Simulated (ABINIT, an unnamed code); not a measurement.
# Dysprosium (P6_3/mmc): electron-phonon coupling, part 5 of 6

Aim: phonons of metallic Dysprosium (P6_3/mmc) and how strongly they couple to the electrons.

ABINIT 10.8.3; DFT PBE, scalar-relativistic, plane waves, PseudoDojo norm-conserving, 4f in core pseudopotentials.

So far, electron-phonon coupling constant: step 10 (electron-phonon sums) 0.821. Also logarithmic mean frequency weighted by the coupling (K): step 10 100. The relaxed cell has a = 3.602, c = 5.638 Å (conventional setting).

### 11. Electron-phonon sums

The same sum with Gaussians of 0.14 eV shows how far λ hangs on the way of summing.

eph.abi

```
# electron-phonon driver
optdriver 7
eph_task 1
getwfk_filepath "nscfo_WFK"
getddb_filepath "all_DDB"
getdvdb_filepath "all_DVDB"
ddb_ngqpt 4 4 2
eph_intmeth 1
eph_fsmear 0.005
eph_fsewin 0.15
symdynmat 0
dipdip 0
dipquad 0
quadquad 0
ph_ngqpt 12 12 12
ph_nqshift 1
ph_qshift 0.0 0.0 0.0
ph_intmeth 1
ph_smear 3.0 meV
ph_ndivsm 8
ph_nqpath 8
ph_qpath 
    0.0 0.0 0.0
    0.5 0.0 0.0
    0.33333333 0.33333333 0.0
    0.0 0.0 0.0
    0.0 0.0 0.5
    0.5 0.0 0.5
    0.33333333 0.33333333 0.5
    0.0 0.0 0.5
prtphdos 0

# basis, mesh and filling
ecut 19.0
ngkpt 24 24 12
nshiftk 1
shiftk 0.0 0.0 0.0
istwfk *1
occopt 7
tsmear 0.01
nband 18
nstep 100
diemac 1000000.0
prtebands 0
prtgsr 0

# cell and atoms
acell 6.807202737 6.807202737 10.65514636
rprim 
    1.0 0.0 0.0
    -0.5 0.8660254038 0.0
    0.0 0.0 1.0
ntypat 1
znucl 66
natom 2
typat 1 1
xred 
    1/3 2/3 0.25
    2/3 1/3 0.75
pp_dirpath "./pseudo"
pseudos "Dy.upf"
```

Command:

```
> OMP_NUM_THREADS=1 mpirun -n 16 abinit eph.abi > eph.log
```

eph.abo, the main output file:

```text
[banners, grids, parts of the stress and lines that vanish by symmetry left out]
- input  file    -> eph.abi
- output file    -> eph.abo
- root for input  files -> ephi
- root for output files -> epho

 Symmetries : space group P6_3/m m c (#194); Bravais hP (primitive hexag.)
================================================================================
 Values of the parameters that define the memory need of the present run
     intxc =       0    ionmov =       0      iscf =       7    lmnmax =       7
     lnmax =       7     mgfft =      45  mpssoang =       4    mqgrid =    3001
     natom =       2  nloc_mem =       1    nspden =       1   nspinor =       1
    nsppol =       1      nsym =      24    n1xccc =    2501    ntypat =       1
    occopt =       7   xclevel =       2
-    mband =          18        mffmem =           1         mkmem =          27
       mpw =        1725          nfft =       40500          nkpt =         427
================================================================================
================================================================================

--------------------------------------------------------------------------------
------------- Echo of variables that govern the present computation ------------
--------------------------------------------------------------------------------
-
- outvars: echo of selected default values
-   iomode0 =  0 , fftalg0 =312 , wfoptalg0 =  0
-
- outvars: echo of global parameters not present in the input file
-  max_nthreads =    1
-
 -outvars: echo values of preprocessed input variables --------
            acell      6.8072027370E+00  6.8072027370E+00  1.0655146360E+01 Bohr
              amu      1.62500000E+02
        ddb_ngqpt        4    4    2
           dipdip           0
          dipquad           0
             ecut      1.90000000E+01 Hartree
       eph_fsewin      1.50000000E-01 Hartree
       eph_fsmear      5.00000000E-03 Hartree
      eph_intmeth           1
-          fftalg         312
           istwfk        1    0    0    0    0    0    0    0    0    0
                         0    0    1    0    0    0    0    0    0    0
                         0    0    0    0    0    0    0    0    0    0
                         0    0    0    0    0    0    0    0    0    0
                         0    0    0    0    0    0    0    0    0    0
                       outvar_i_n : Printing only first  50 k-points.
              ixc     -101130
              kpt      0.00000000E+00  0.00000000E+00  0.00000000E+00
                       4.16666667E-02  0.00000000E+00  0.00000000E+00
                       8.33333333E-02  0.00000000E+00  0.00000000E+00
                       1.25000000E-01  0.00000000E+00  0.00000000E+00
                       [...]
                       outvar_i_n : Printing only first  50 k-points.
         kptrlatt       24    0    0      0   24    0      0    0   12
          kptrlen      1.27861756E+02
P           mkmem          27
            natom           2
            nband          18
            ngfft          30      30      45
             nkpt         427
            nstep         100
             nsym          24
           ntypat           1
              occ      2.000000  2.000000  2.000000  2.000000  2.000000  2.000000
                       2.000000  2.000000  2.000000  2.000000  2.000000  0.000000
                       0.000000  0.000000  0.000000  0.000000  0.000000  0.000000
                       2.000000  2.000000  2.000000  2.000000  2.000000  2.000000
                       [...]
                       prtocc : prtvol=0, do not print more k-points.
           occopt           7
        optdriver           7
       ph_intmeth        1
        ph_ndivsm           8
         ph_ngqpt       12   12   12
        ph_nqpath           8
         ph_smear      1.10247967E-04 Hartree
        prtebands           0
           prtgsr           0
         prtphdos           0
         quadquad           0
            rprim      1.0000000000E+00  0.0000000000E+00  0.0000000000E+00
                      -5.0000000000E-01  8.6602540380E-01  0.0000000000E+00
                       0.0000000000E+00  0.0000000000E+00  1.0000000000E+00
          spgroup         194
        symdynmat        0
           symrel      1  0  0   0  1  0   0  0  1      -1  0  0   0 -1  0   0  0 -1
                       0  1  0   1  0  0   0  0  1       0 -1  0  -1  0  0   0  0 -1
                       1  1  0  -1  0  0   0  0  1      -1 -1  0   1  0  0   0  0 -1
                      -1  0  0   1  1  0   0  0  1       1  0  0  -1 -1  0   0  0 -1
                       [...]
            tnons      0.0000000  0.0000000  0.0000000     0.0000000  0.0000000  0.0000000
                      -0.0000000  0.0000000  0.5000000     0.0000000  0.0000000  0.5000000
                       0.0000000  0.0000000  0.5000000     0.0000000  0.0000000  0.5000000
                       0.0000000  0.0000000  0.0000000     0.0000000  0.0000000  0.0000000
                       [...]
            typat      1  1
              wtk        0.00014    0.00087    0.00087    0.00087    0.00087    0.00087
                         0.00087    0.00087    0.00087    0.00087    0.00087    0.00087
                         0.00043    0.00087    0.00174    0.00174    0.00174    0.00174
                         0.00174    0.00174    0.00174    0.00174    0.00174    0.00174
                       [...]
                       outvars : Printing only first  50 k-points.
           xangst      5.4974828904E-17  2.0797406983E+00  1.4096151572E+00
                       1.8011082780E+00  1.0398703492E+00  4.2288454715E+00
            xcart      1.0388737045E-16  3.9301403327E+00  2.6637865900E+00
                       3.4036013685E+00  1.9650701664E+00  7.9913597700E+00
             xred      3.3333333333E-01  6.6666666667E-01  2.5000000000E-01
                       6.6666666667E-01  3.3333333333E-01  7.5000000000E-01
            znucl       66.00000

================================================================================

 chkinp: Checking input parameters for consistency.

================================================================================
== DATASET  1 ==================================================================
-   mpi_nproc: 16, omp_nthreads: 1 (-1 if OMP is not activated)

--- !DatasetInfo
iteration_state: {dtset: 1, }
dimensions: {natom: 2, nkpt: 427, mband: 18, nsppol: 1, nspinor: 1, nspden: 1, mpw: 1725, }
cutoff_energies: {ecut:  19.0, pawecutdg:  -1.0, }
electrons: {nelect:   2.20000000E+01, charge:   0.00000000E+00, occopt:   7.00000000E+00, tsmear:   1.00000000E-02, }
meta: {optdriver: 7, eph_task: 1, }
...

 mkfilename: getwfk from: nscfo_WFK

 mkfilename: getddb from: all_DDB

 mkfilename: getdvdb from: all_DVDB

- Reading GS states from WFK file: nscfo_WFK
- Reading DDB from file: all_DDB
- Reading DVDB from file: all_DVDB

  ==== Info on the Cryst% object ====
 Real(R)+Recip(G) space primitive vectors, cartesian coordinates (Bohr,Bohr^-1):
 R(1)=  6.8072027  0.0000000  0.0000000  G(1)=  0.1469032  0.0848146  0.0000000
 R(2)= -3.4036014  5.8952105  0.0000000  G(2)=  0.0000000  0.1696292  0.0000000
 R(3)=  0.0000000  0.0000000 10.6551464  G(3)=  0.0000000  0.0000000  0.0938514
 Unit cell volume ucvol=  4.2758988E+02 bohr^3
 Angles (23,13,12)=  9.00000000E+01  9.00000000E+01  1.20000000E+02 degrees
 Time-reversal symmetry is present
 Reduced atomic positions [iatom, xred, symbol]:
    1)    0.3333333  0.6666667  0.2500000  Dy
    2)    0.6666667  0.3333333  0.7500000  Dy

 DDB file with 8 blocks has been read.
- Cannot find dielectric tensor and Born effective charges in DDB file: all_DDB
 Values initialized with zeros.
- Cannot find quadrupole tensor in DDB file: all_DDB
 Values initialized with zeros.
       Homogeneous q point set in the B.Z.
 Grid q points  :       32
  1)   0.00000000E+00  0.00000000E+00  0.00000000E+00
  2)   2.50000000E-01  0.00000000E+00  0.00000000E+00
  3)   5.00000000E-01  0.00000000E+00  0.00000000E+00
  4)  -2.50000000E-01  0.00000000E+00  0.00000000E+00
  5)   0.00000000E+00  2.50000000E-01  0.00000000E+00
  6)   2.50000000E-01  2.50000000E-01  0.00000000E+00
  7)   5.00000000E-01  2.50000000E-01  0.00000000E+00
  8)  -2.50000000E-01  2.50000000E-01  0.00000000E+00
  9)   0.00000000E+00  5.00000000E-01  0.00000000E+00
 10)   2.50000000E-01  5.00000000E-01  0.00000000E+00
 11)   5.00000000E-01  5.00000000E-01  0.00000000E+00
 12)  -2.50000000E-01  5.00000000E-01  0.00000000E+00
 13)   0.00000000E+00 -2.50000000E-01  0.00000000E+00
 14)   2.50000000E-01 -2.50000000E-01  0.00000000E+00
[...]
26)   2.50000000E-01  5.00000000E-01  5.00000000E-01
 27)   5.00000000E-01  5.00000000E-01  5.00000000E-01
 28)  -2.50000000E-01  5.00000000E-01  5.00000000E-01
 29)   0.00000000E+00 -2.50000000E-01  5.00000000E-01
 30)   2.50000000E-01 -2.50000000E-01  5.00000000E-01
 31)   5.00000000E-01 -2.50000000E-01  5.00000000E-01
 32)  -2.50000000E-01 -2.50000000E-01  5.00000000E-01

 The interatomic forces have been obtained

--- Pseudopotential description ------------------------------------------------
- pspini: atom type   1  psp file is ./pseudo/Dy.upf

   1.24310717E+03                                ecore*ucvol(ha*bohr**3)
--------------------------------------------------------------------------------

 Linear tetrahedron method.
 Mesh step:  10.0 (meV) with npts: 5918
 From emin: -45.0 to emax:  14.2 (eV)
 Number of k-points in the IBZ: 427
 Fermi level:   6.64039440E+00 (eV)
 Total electron DOS at Fermi level in states/eV:   3.88079215E+00
 Total number of electrons at eF:   22.0

- Writing electron DOS to file: epho_EDOS

 ==== Fermi surface info ====
 FS integration done with gaussian method and broadening:  0.1 (meV)
 Total number of k-points in the full mesh: 6912
 For spin: 1
    Number of BZ k-points close to the Fermi surface: 6912 [100.0 %]
    Maximum number of bands crossing the Fermi level: 10
    min band: 9
    Max band: 18

 q-point =    0.000000E+00    0.000000E+00    0.000000E+00
 Mode number    Frequency (Ha)  Linewidth (Ha)  Lambda(q,n)
    1        0.000000E+00    0.000000E+00    0.000000E+00
    2        0.000000E+00    0.000000E+00    0.000000E+00
    3        0.000000E+00    0.000000E+00    0.000000E+00
    4        2.881481E-04    7.133078E-06    2.589552E-01
    5        2.881481E-04    7.133065E-06    2.589547E-01
    6        4.886930E-04    6.827199E-06    8.616866E-02

 q-point =    2.500000E-01    0.000000E+00    0.000000E+00
 Mode number    Frequency (Ha)  Linewidth (Ha)  Lambda(q,n)
    1        1.876071E-04    1.378286E-06    1.180374E-01
    2        1.926533E-04    1.111505E-06    9.026876E-02
    3        3.124861E-04    4.356551E-06    1.344808E-01
    4        3.543780E-04    4.722220E-06    1.133423E-01
    5        3.939939E-04    6.221977E-06    1.208171E-01
    6        4.894139E-04    3.591094E-06    4.519113E-02

 q-point =    5.000000E-01    0.000000E+00    0.000000E+00
 Mode number    Frequency (Ha)  Linewidth (Ha)  Lambda(q,n)
    1        2.484533E-04    1.718230E-06    8.390175E-02
    2        2.884589E-04    2.613511E-06    9.467506E-02
[...]
q-point =    2.500000E-01    2.500000E-01    0.000000E+00
 Mode number    Frequency (Ha)  Linewidth (Ha)  Lambda(q,n)
[...]
q-point =    0.000000E+00    0.000000E+00    5.000000E-01
 Mode number    Frequency (Ha)  Linewidth (Ha)  Lambda(q,n)
[...]
q-point =    2.500000E-01    0.000000E+00    5.000000E-01
 Mode number    Frequency (Ha)  Linewidth (Ha)  Lambda(q,n)
[...]
q-point =    5.000000E-01    0.000000E+00    5.000000E-01
 Mode number    Frequency (Ha)  Linewidth (Ha)  Lambda(q,n)
[...]
6        4.571507E-04    6.045035E-06    8.718849E-02

 q-point =    2.500000E-01    2.500000E-01    5.000000E-01
 Mode number    Frequency (Ha)  Linewidth (Ha)  Lambda(q,n)
    1        2.365045E-04    5.542513E-06    2.986806E-01
    2        2.365045E-04    5.542504E-06    2.986801E-01
    3        4.030461E-04    4.647733E-06    8.624039E-02
    4        4.030461E-04    4.647733E-06    8.624039E-02
    5        4.635515E-04    4.065212E-06    5.702513E-02
    6        4.635515E-04    4.065226E-06    5.702532E-02

 lambda=   0.6696

== END DATASET(S) ==============================================================
================================================================================

 -outvars: echo values of variables after computation
            acell      6.8072027370E+00  6.8072027370E+00  1.0655146360E+01 Bohr
           etotal      0.0000000000E+00
            fcart      0.0000000000E+00  0.0000000000E+00  0.0000000000E+00
           strten      0.0000000000E+00  0.0000000000E+00  0.0000000000E+00
================================================================================
```

Hardware: 16 MPI ranks of Arm Neoverse V1, shared host.

Numbers from this step:

```
electron-phonon coupling constant                   : 0.6696
logarithmic mean frequency weighted by the coupling : 99.4 K
```

Couplings of single modes at the solved wavevectors; frequencies and widths converted from Hartree. Mode couplings, the first 40 of 45 rows:

```tsv
q (fractions)	mode	frequency (cm⁻¹)	lambda	linewidth (GHz)
0 0 0	4	63.2	0.259	46.93
0 0 0	5	63.2	0.259	46.93
0 0 0	6	107.3	0.0862	44.92
0.25 0 0	1	41.2	0.118	9.07
0.25 0 0	2	42.3	0.0903	7.31
0.25 0 0	3	68.6	0.1345	28.66
0.25 0 0	4	77.8	0.1133	31.07
0.25 0 0	5	86.5	0.1208	40.94
0.25 0 0	6	107.4	0.0452	23.63
0.5 0 0	1	54.5	0.0839	11.31
0.5 0 0	2	63.3	0.0947	17.2
0.5 0 0	3	88.6	0.1372	48.8
0.5 0 0	4	98.9	0.0439	19.42
0.5 0 0	5	99.7	0.039	17.6
0.5 0 0	6	100.5	0.0799	36.56
0.25 0.25 0	1	65.1	0.1275	24.5
0.25 0.25 0	2	69.6	0.1204	26.44
0.25 0.25 0	3	75.4	0.1558	40.14
0.25 0.25 0	4	94.5	0.0652	26.39
0.25 0.25 0	5	94.6	0.1108	44.95
0.25 0.25 0	6	98.7	0.0822	36.31
0 0 0.5	1	46.3	0.0692	6.72
0 0 0.5	2	46.3	0.0692	6.72
0 0 0.5	3	46.3	0.0692	6.72
0 0 0.5	4	46.3	0.0692	6.72
0 0 0.5	5	81.5	0.095	28.58
0 0 0.5	6	81.5	0.095	28.58
0.25 0 0.5	1	62.2	0.1119	19.63
0.25 0 0.5	2	62.2	0.1119	19.63
0.25 0 0.5	3	62.8	0.1372	24.53
0.25 0 0.5	4	62.8	0.1371	24.53
0.25 0 0.5	5	93.6	0.06	23.85
0.25 0 0.5	6	93.6	0.06	23.85
0.5 0 0.5	1	66	0.176	34.72
0.5 0 0.5	2	66	0.176	34.72
0.5 0 0.5	3	74.9	0.1043	26.54
0.5 0 0.5	4	74.9	0.1043	26.54
0.5 0 0.5	5	100.3	0.0872	39.77
0.5 0 0.5	6	100.3	0.0872	39.77
0.25 0.25 0.5	1	51.9	0.2987	36.47
```

The run also writes an interpolated α²F; it is smeared by 3 meV, which distorts soft spectra, and is not used here.

λ sums to 0.67 on the q mesh, where the acoustic modes at Γ count as zero, against 0.82 by tetrahedra; the strongest single coupling, 0.30, is that of mode 1 at q = (0.25 0.25 0.5).

### 12. Coupling on the Fermi surface

The same sum with Gaussians of 0.27 eV shows how far λ hangs on the way of summing.

eph.abi: that of step 11 with these lines changed.

```diff
@@ -8,3 +8,3 @@
 eph_intmeth 1
-eph_fsmear 0.005
+eph_fsmear 0.01
 eph_fsewin 0.15
```

eph.abo, the main output file:

```text
[banners, grids, parts of the stress and lines that vanish by symmetry left out]
- input  file    -> eph.abi
- output file    -> eph.abo
- root for input  files -> ephi
[...]
Symmetries : space group P6_3/m m c (#194); Bravais hP (primitive hexag.)
[...]
mpw =        1725          nfft =       40500          nkpt =         427
[...]
== DATASET  1 ==================================================================
[...]
cutoff_energies: {ecut:  19.0, pawecutdg:  -1.0, }
[...]
Total number of k-points in the full mesh: 6912
[...]
lambda=   0.5206
[...]
fcart      0.0000000000E+00  0.0000000000E+00  0.0000000000E+00
           strten      0.0000000000E+00  0.0000000000E+00  0.0000000000E+00
================================================================================

[key lines of the parts left out:]
Fermi level:   6.64039440E+00 (eV)
```

Numbers from this step:

```yaml
electron_phonon_coupling_constant: 0.5206
logarithmic_mean_frequency_weighted_by_the_coupling: 100.3 K
```

Couplings of single modes at the solved wavevectors; frequencies and widths converted from Hartree. Mode couplings, the first 40 of 45 rows:

```tsv
q (fractions)	mode	frequency (cm⁻¹)	lambda	linewidth (GHz)
0 0 0	4	63.2	0.1424	25.81
0 0 0	5	63.2	0.1424	25.81
0 0 0	6	107.3	0.0648	33.77
0.25 0 0	1	41.2	0.0863	6.63
0.25 0 0	2	42.3	0.0745	6.03
0.25 0 0	3	68.6	0.0801	17.07
0.25 0 0	4	77.8	0.0846	23.2
0.25 0 0	5	86.5	0.0938	31.79
0.25 0 0	6	107.4	0.0409	21.4
0.5 0 0	1	54.5	0.1006	13.56
0.5 0 0	2	63.3	0.0999	18.14
0.5 0 0	3	88.6	0.1095	38.93
0.5 0 0	4	98.9	0.0345	15.26
0.5 0 0	5	99.7	0.0432	19.49
0.5 0 0	6	100.5	0.0666	30.44
0.25 0.25 0	1	65.1	0.105	20.18
0.25 0.25 0	2	69.6	0.0933	20.49
0.25 0.25 0	3	75.4	0.1114	28.71
0.25 0.25 0	4	94.5	0.0612	24.76
0.25 0.25 0	5	94.6	0.0826	33.5
0.25 0.25 0	6	98.7	0.0649	28.68
0 0 0.5	1	46.3	0.0538	5.22
0 0 0.5	2	46.3	0.0538	5.22
0 0 0.5	3	46.3	0.0538	5.22
0 0 0.5	4	46.3	0.0538	5.22
0 0 0.5	5	81.5	0.0596	17.92
0 0 0.5	6	81.5	0.0596	17.92
0.25 0 0.5	1	62.2	0.0783	13.73
0.25 0 0.5	2	62.2	0.0783	13.73
0.25 0 0.5	3	62.8	0.1039	18.58
0.25 0 0.5	4	62.8	0.1039	18.58
0.25 0 0.5	5	93.6	0.0482	19.15
0.25 0 0.5	6	93.6	0.0482	19.15
0.5 0 0.5	1	66	0.1456	28.74
0.5 0 0.5	2	66	0.1456	28.74
0.5 0 0.5	3	74.9	0.0819	20.84
0.5 0 0.5	4	74.9	0.0819	20.84
0.5 0 0.5	5	100.3	0.0807	36.83
0.5 0 0.5	6	100.3	0.0807	36.83
0.25 0.25 0.5	1	51.9	0.221	26.99
```

The run also writes an interpolated α²F; it is smeared by 3 meV, which distorts soft spectra, and is not used here.

λ sums to 0.52 on the q mesh, where the acoustic modes at Γ count as zero, against 0.82 by tetrahedra; the strongest single coupling, 0.22, is that of mode 1 at q = (0.25 0.25 0.5).

### 13. The ways of summing compared

On a dense enough mesh, tetrahedra and narrow Gaussians give the same coupling.

λ by way of summing:

```tsv
Fermi-surface sums	lambda (q mesh)	ω_log (K)
tetrahedra	0.8208	100.3
Gaussian 0.005 Ha	0.6696	99.4
Gaussian 0.01 Ha	0.5206	100.3
```

On the q mesh λ spans 0.52 to 0.82, so the value hangs on the way of summing and is not settled.

(Part 5 of 6 ends here.)

[Host names and launcher messages were left out of these logs when they were recorded.]

[Logs are printed without paths, hosts, clocks, repeated set-up lines and the standing remarks that a program may print on its own settings, such as how far it seeks lower states.]

[Hosts, paths, dates, database ids (printed as entryN), source tags and the programs' standing remarks are cut or masked in the printed files.]
